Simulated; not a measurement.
# V_O-Zr_Si in SiO2 (P3_121), charge 0, part 2 of 2

Aim: the structure, spin and electronic states of V_O-Zr_Si in SiO2 (P3_121) with charge 0. The model is a cell of 72 host atoms with 1 site emptied and Zr put on another atom's site.

Plane-wave PAW DFT, r2SCAN; relaxation and single points of a defect supercell.

So far: Starting point; Geometry, r2SCAN.

### 3. Levels and charges at this geometry

Level of this step: plane-wave PAW DFT, r2SCAN; single point of a neutral defect supercell on the structure relaxed with r2SCAN; PAW set soft_1.

Defect states can disperse in a cell of this size, so the energy is taken again at a 2×2×2 shifted mesh, on the relaxed structure. This run also reports how far each state near the gap is spread.

The sampling is now a 2×2×2 shifted mesh.

q0.point/input.yaml

```yaml
crystal:
  checkpoint: "../q0.relax.run"
  host: checkpoint
basis:
  ecutwfc: 500
  xc_grid: 2
hamiltonian:
  xc: r2scan
  pseudopotentials: { kind: paw, paw: { folder: soft_1 } }
kpoints:
  mp_grid: { grid: [2, 2, 2], shift: [0.5, 0.5, 0.5] }
scf:
  occupations: { method: fermi_dirac, width: 0.01 }
  max_iter: 60
output:
  forces: true
  eigenvalues: true
  charged_corrections:
    epsilon: [2.49, 2.49, 2.52]
    static_epsilon: [4.64, 4.64, 4.86]
    defect_position: [0.279454, 0.346713, 0.529479]
  eigenstates: { localisation: true }
  populations: true
  band_densities: [{ bands: [v1, v1] }, { bands: [c1, c1] }]
  write_density: true
  write_potential: true
  volumetric_format: npy
checkpoint:
  read: "../q0.relax.run"
  write: "../q0.point.run"
  compress: false
  write_wavefunctions: false
  write_every: 100000
```

Command:

```bash
$ dft run input.yaml --threads 8 --pin off --max-ram 15073MiB --backend cpu --events-out ev --progress --plain --runs-dir out
```

Numbers of over 12 decimals in the logs are rounded to 6 here.

Output:

```text
[...]
crystal.checkpoint: the structure is that of <dir>, a `relax` run, at its step 11: its result, under r2scan at a charge of 0 e; 71 atoms read, 0 with a starting moment; crystal.structure_sha256 for this input is
[...]
Crystal: 71 atoms, lattice volume = 908.797 Å³
Basis set: ecut = 500 eV, 23025 PW (Γ), exchange–correlation on 144×144×160 points (8 copies of the dense FFT grid, shifted against one another)
Bands: 264, of which v1, the nominal top of the filled ones, is band 193 counted from 1 (192 counted from 0)
Symmetry: 1 space group operations
[...]
k-points: 4 of 8 (time reversal used)
[...]
Stability of the state it starts from, as read at its close in the unpolarized treatment: not read negative (Ritz values of 1 − χ₀K, real part plus size of imaginary part, from 0.99 to 1.5, by its mixing steps under no symmetry)
[...]
SCF iter   4: F=-45707.292394 eV  HF=-45707.292394 eV  |F-HF|=4.47e-9  |Δ(HF+E_count)|=   1.02e-8  Δρ=2.35e-6  dr2=4.53e-8  dr2_τ=4.06e-9  ethr=2.59e-11  ⟨swp⟩=12.5  Hψ=8451  notcnv=0
SCF 1 converged in 4 iterations: F = -45707.292394 eV  dr2 = 4.53e-8
[...]
SCF converged after 4 iterations
Free energy (F): -45707.292394 eV
[...]
Internal energy: -45707.292394 eV  (E = F + TS)
E sigma→0 (E₀):  -45707.292394 eV
Fermi energy:    5.999262 eV
[...]
--- Forces (eV/Å), atoms counted from 1 ---
  atom   1  Si     0.00103093    -0.00623980     0.00282276
  atom   2  Si    -0.00645880    -0.00302307    -0.00557581
  [... 1 atom left out ...]
  atom   4  O      0.01105075    -0.00611347     0.00659363
  [... 4 atoms left out ...]
  atom   9  O     -0.00121139    -0.00238037    -0.00142741
  atom  10  Zr     0.00318836    -0.00156396    -0.00440356
  [... 3 atoms left out ...]
  atom  14  O     -0.00388419    -0.00219869     0.00256126
  atom  15  O     -0.00525783     0.00103895    -0.00737662
  [... 9 atoms left out ...]
  atom  25  O      0.00477211    -0.00040519     0.00285695
  [... 3 atoms left out ...]
  atom  29  Si     0.00093058    -0.00001680     0.00008146
  [... 4 atoms left out ...]
  atom  34  O      0.00962983     0.00406114    -0.00077135
  [... 9 atoms left out ...]
  atom  44  O      0.00422465    -0.00008469     0.00212456
  [... 27 atoms left out ...]
  max |Σ_I F_I| component: 2.10e-3 eV/Å
--- Band table (eV) ---
[...]
[... further k-points left out ...]
--- Löwdin populations: 71 sites ---
  site symbol       q [e]
     0     Si      2.1983
     1     Si      2.2328
  [... 1 atom left out ...]
     3      O      6.7192
  [... 4 atoms left out ...]
     8      O      6.7261
     9     Zr     10.5318
  [... 3 atoms left out ...]
    13      O      6.7854
    14      O      6.7068
  [... 9 atoms left out ...]
    24      O      6.7989
  [... 3 atoms left out ...]
    28     Si      2.8537
  [... 4 atoms left out ...]
    33      O      6.7885
  [... 9 atoms left out ...]
    43      O      6.7950
  [... 27 atoms left out ...]
  spilling = 0.013221 (of n_electrons = 386.000000)
--- Band densities, each state counted as filled ---
  window                                       electrons  max residual (eV)  cut levels
  bands: [v1, v1]                               2.000000             3.5e-9           0
  bands: [c1, c1]                               2.000000             1.0e-4           0
```

Elapsed: 56 s, on 8 threads of Arm Neoverse V2, shared host; peak memory 5.5 GiB; 7.3 min of CPU time.

Under r2SCAN at a 2×2×2 shifted mesh the largest force component on this structure is 0.01 eV/Å.

States next to the filling edge at the first k-point, on the run's own zero (eigenstates.tsv). The participation number counts the atoms that a state is spread over, of 71; bands count from 0.

| spin | band | energy (eV) | occupation | participation | largest share on | share |
| --- | --- | --- | --- | --- | --- | --- |
| both | 187 | 2.031 | 2.00 | 31.2 | O32 | 0.07 |
| both | 188 | 2.080 | 2.00 | 31.1 | O22 | 0.08 |
| both | 189 | 2.095 | 2.00 | 36.5 | O48 | 0.05 |
| both | 190 | 2.139 | 2.00 | 32.0 | O34 | 0.06 |
| both | 191 | 2.178 | 2.00 | 29.0 | O33 | 0.10 |
| both | 192 | 4.133 | 2.00 | 4.2 | Si29 | 0.40 |
| both | 193 | 7.865 | 0.00 | 2.8 | Zr10 | 0.58 |
| both | 194 | 8.031 | 0.00 | 2.8 | Zr10 | 0.58 |
| both | 195 | 9.167 | 0.00 | 3.1 | Zr10 | 0.56 |
| both | 196 | 9.488 | 0.00 | 5.1 | Zr10 | 0.42 |
| both | 197 | 9.627 | 0.00 | 4.2 | Zr10 | 0.47 |

Under r2SCAN at the first k-point of a 2×2×2 shifted mesh, the highest filled state is spread over 4 of 71 atoms, and the lowest empty one, 3.73 eV above it, is spread over 3 of 71 atoms.

Löwdin populations of the atoms near the centre, and their excess over far atoms of the same element, which can also hold differences between inequivalent host sites (the log counts sites from 0):

| atom | distance from the centre (Å) | electrons | excess |
| --- | --- | --- | --- |
| Zr10 | 0.55 | 10.532 | - |
| O15 | 2.16 | 6.707 | -0.084 |
| O4 | 2.19 | 6.719 | -0.072 |
| O9 | 2.25 | 6.726 | -0.065 |
| Si29 | 2.25 | 2.854 | 0.654 |
| O14 | 3.06 | 6.785 | -0.006 |
| O25 | 3.25 | 6.799 | 0.008 |
| O44 | 3.32 | 6.795 | 0.004 |

Smooth density of the highest filled band in the bc plane at fractional x = 0.279, through the centre, with atoms of Si and O and Zr within 0.45 Å of it.

Values in Å⁻³, 13 rows by 16 columns, each cell a mean:
```
0.00 0.00 0.00 0.00 0.00 0.00 0.00 0.00 0.00 0.00 0.00 0.00 0.00 0.00 0.00 0.00
0.00 0.00 0.00 0.00 0.00 0.00 0.00 0.00 0.00 0.00 0.00 0.00 0.00 0.00 0.00 0.00
0.00 0.00 0.00 0.00 0.00 0.00 0.00 0.00 0.00 0.01 0.00 0.00 0.00 0.00 0.00 0.00
0.00 0.00 0.00 0.00 0.00 0.01 0.03 0.02 0.00 0.00 0.00 0.00 0.00 0.00 0.00 0.00
0.00 0.00 0.00 0.00 0.00 0.05 0.19 0.28 0.09 0.01 0.01 0.00 0.01 0.00 0.00 0.00
0.00 0.00 0.00 0.01 0.03 0.05 0.24 0.31 0.16 0.01 0.02 0.00 0.00 0.00 0.01 0.00
0.00 0.00 0.01 0.11 0.09 0.04 0.05 0.07 0.04 0.01 0.00 0.00 0.00 0.00 0.00 0.00
0.00 0.00 0.00 0.03 0.02 0.01 0.00 0.01 0.00 0.00 0.00 0.00 0.00 0.00 0.00 0.00
0.00 0.00 0.00 0.00 0.00 0.00 0.00 0.00 0.00 0.00 0.00 0.00 0.00 0.00 0.00 0.00
0.00 0.00 0.00 0.00 0.00 0.00 0.00 0.00 0.00 0.00 0.00 0.00 0.00 0.00 0.00 0.00
0.00 0.00 0.00 0.00 0.00 0.00 0.00 0.00 0.00 0.00 0.00 0.00 0.00 0.00 0.00 0.00
0.00 0.00 0.00 0.00 0.00 0.00 0.00 0.00 0.00 0.00 0.00 0.00 0.00 0.00 0.00 0.00
0.00 0.00 0.00 0.00 0.00 0.00 0.00 0.00 0.00 0.00 0.00 0.00 0.00 0.00 0.00 0.00
```
Columns run along b (9.8 Å), rows up along c (10.8 Å). Atoms in or near the plane, at fractional coordinates: Si at (0.27, 0.00), Si at (0.01, 0.17), O at (0.43, 0.06), Zr at (0.30, 0.51), Si at (0.99, 0.68), Si at (0.77, 0.00), Si at (0.50, 0.17), O at (0.93, 0.06), Si at (0.77, 0.50), Si at (0.50, 0.66), O at (0.93, 0.56).

Smooth density of the lowest empty band in the bc plane at fractional x = 0.279, through the centre, with atoms of Si and O and Zr within 0.45 Å of it.

Values in Å⁻³, 13 rows by 16 columns, each cell a mean:
```
0.00 0.00 0.00 0.00 0.00 0.00 0.00 0.00 0.00 0.00 0.00 0.00 0.00 0.00 0.00 0.00
0.00 0.00 0.00 0.00 0.00 0.00 0.00 0.00 0.00 0.00 0.00 0.00 0.00 0.00 0.00 0.00
0.00 0.00 0.00 0.00 0.00 0.00 0.00 0.00 0.00 0.00 0.00 0.00 0.00 0.00 0.00 0.00
0.00 0.00 0.00 0.00 0.01 0.02 0.03 0.02 0.00 0.00 0.00 0.00 0.00 0.00 0.00 0.00
0.00 0.01 0.00 0.00 0.05 0.13 0.09 0.04 0.00 0.00 0.00 0.00 0.00 0.00 0.00 0.00
0.00 0.00 0.01 0.12 0.17 0.28 0.04 0.02 0.02 0.01 0.00 0.00 0.00 0.00 0.00 0.00
0.00 0.00 0.02 0.15 0.30 0.19 0.24 0.10 0.04 0.01 0.00 0.00 0.00 0.00 0.00 0.00
0.00 0.00 0.00 0.03 0.23 0.06 0.06 0.04 0.02 0.01 0.00 0.00 0.00 0.00 0.00 0.00
0.00 0.00 0.00 0.00 0.00 0.00 0.00 0.00 0.00 0.00 0.00 0.00 0.00 0.00 0.00 0.00
0.00 0.00 0.00 0.00 0.00 0.00 0.00 0.00 0.00 0.00 0.00 0.00 0.00 0.00 0.00 0.00
0.00 0.00 0.00 0.00 0.00 0.00 0.00 0.00 0.00 0.00 0.00 0.00 0.00 0.00 0.00 0.00
0.00 0.00 0.00 0.00 0.00 0.00 0.00 0.00 0.00 0.00 0.00 0.00 0.00 0.00 0.00 0.00
0.00 0.00 0.00 0.00 0.00 0.00 0.00 0.00 0.00 0.00 0.00 0.00 0.00 0.00 0.00 0.00
```
Columns run along b (9.8 Å), rows up along c (10.8 Å). Atoms in or near the plane, at fractional coordinates: Si at (0.27, 0.00), Si at (0.01, 0.17), O at (0.43, 0.06), Zr at (0.30, 0.51), Si at (0.99, 0.68), Si at (0.77, 0.00), Si at (0.50, 0.17), O at (0.93, 0.06), Si at (0.77, 0.50), Si at (0.50, 0.66), O at (0.93, 0.56).

Valence density in the bc plane at fractional x = 0.279, through the centre, with atoms of Si and O and Zr within 0.45 Å of it. It is the smooth field of the valence electrons, not physical close to the nuclei.

Ten steps, logarithmic in the rise over the least value, from '_' (0.0 e/Å³) to '@' (6.5 e/Å³), each cell a mean:
```
..______..----::::--------::..______..------::--------::
________..::------::::....__________..::------::......__
......__....::::::::..______......__....::::::....____..
----::..____........____..::----::....__......______..::
++++==::..______________::--++++==--..____________..::==
****==::..____________..::==****++--..____________..--++
++++==--::::..________..::==++++==--::....________..--==
----====++==--::......::----------======--..____..::----
==--==++****++--::::::--====----==++****++--::::==++**++
++----==++**++++++++==========--==++****++==--==**%%@@##
++::::::--==**%%%%%%**==------::::--==++++==--++##@@@@%%
--..__..::==##%%%%%%##==::::........------::::==**####**
..______..--**%%%%%%**--....______....------::----==--::
__________::--++**++--..____________..::------::::....__
......____....::::::..____........__....::::::::..______
----::..____..........__..--====--....__........____..::
++++==--..____________..::==****++--..______________..--
++**++--..____________..--++****++--..______________::==
==++==--::....________..::==++++==--::....________..::--
------======--..____..::----------======--::..__..::----
==--==++****++--::::==++**++==--==++**##++--::::==++**++
++--==++**##**==--==**%%@@##++--==++####**==--==**%%@@##
++--::--++++++==--++##@@@@%%++::::--++++++----++##@@@@%%
--....::------::::==**####**--......::----::::==**####**
```
Columns run along b (9.8 Å), rows up along c (10.8 Å). Atoms in or near the plane, at fractional coordinates: Si at (0.27, 0.00), Si at (0.01, 0.17), O at (0.43, 0.06), Zr at (0.30, 0.51), Si at (0.99, 0.68), Si at (0.77, 0.00), Si at (0.50, 0.17), O at (0.93, 0.06), Si at (0.77, 0.50), Si at (0.50, 0.66), O at (0.93, 0.56).

### 4. Results

* charge: 0
* total moment: none, the run has no spin polarisation
* energy gained in the first finished relaxation of this state as set up: 9.79 eV, from the randomly displaced start
* largest displacement from the ideal sites: 0.38 Å
* atoms nearest to the centre: Zr 0.55, O 2.16, O 2.19, O 2.25, Si 2.25, O 3.06 Å
* highest filled state at the first k-point: spread over 4 of 71 atoms
* lowest empty state at the first k-point: 3.73 eV above it, spread over 3 of 71 atoms

**Reading.** At charge 0 the cell relaxes by 9.79 eV from its start (a figure that depends in part on that start) in its first finished relaxation; after the last one (r2SCAN) atoms stand up to 0.38 Å from the ideal sites; at the first k-point the highest filled state is spread over 4 of 71 atoms and the lowest empty one lies 3.73 eV above it. The energy fell by 9.788 eV from the randomly displaced start; against the sites as typed, O9 ends farthest off, by 0.38 Å, once the mean shift is taken out. What this leaves open: r2SCAN makes the gap too small and tends to spread out bound carriers.

[Logs are printed without paths, hosts, clocks, repeated set-up lines and the standing remarks that a program may print on its own settings, such as how far it seeks lower states.]

[Hosts, paths, dates, database ids (printed as entryN), source tags and the programs' standing remarks are cut or masked in the printed files.]

[A defect's name tells the site on which it was built; relaxed atoms can leave that site.]

[For some hosts the program warned that the k-mesh of the response run may be too coarse for force constants and the static dielectric constant; such warnings are not shown here.]
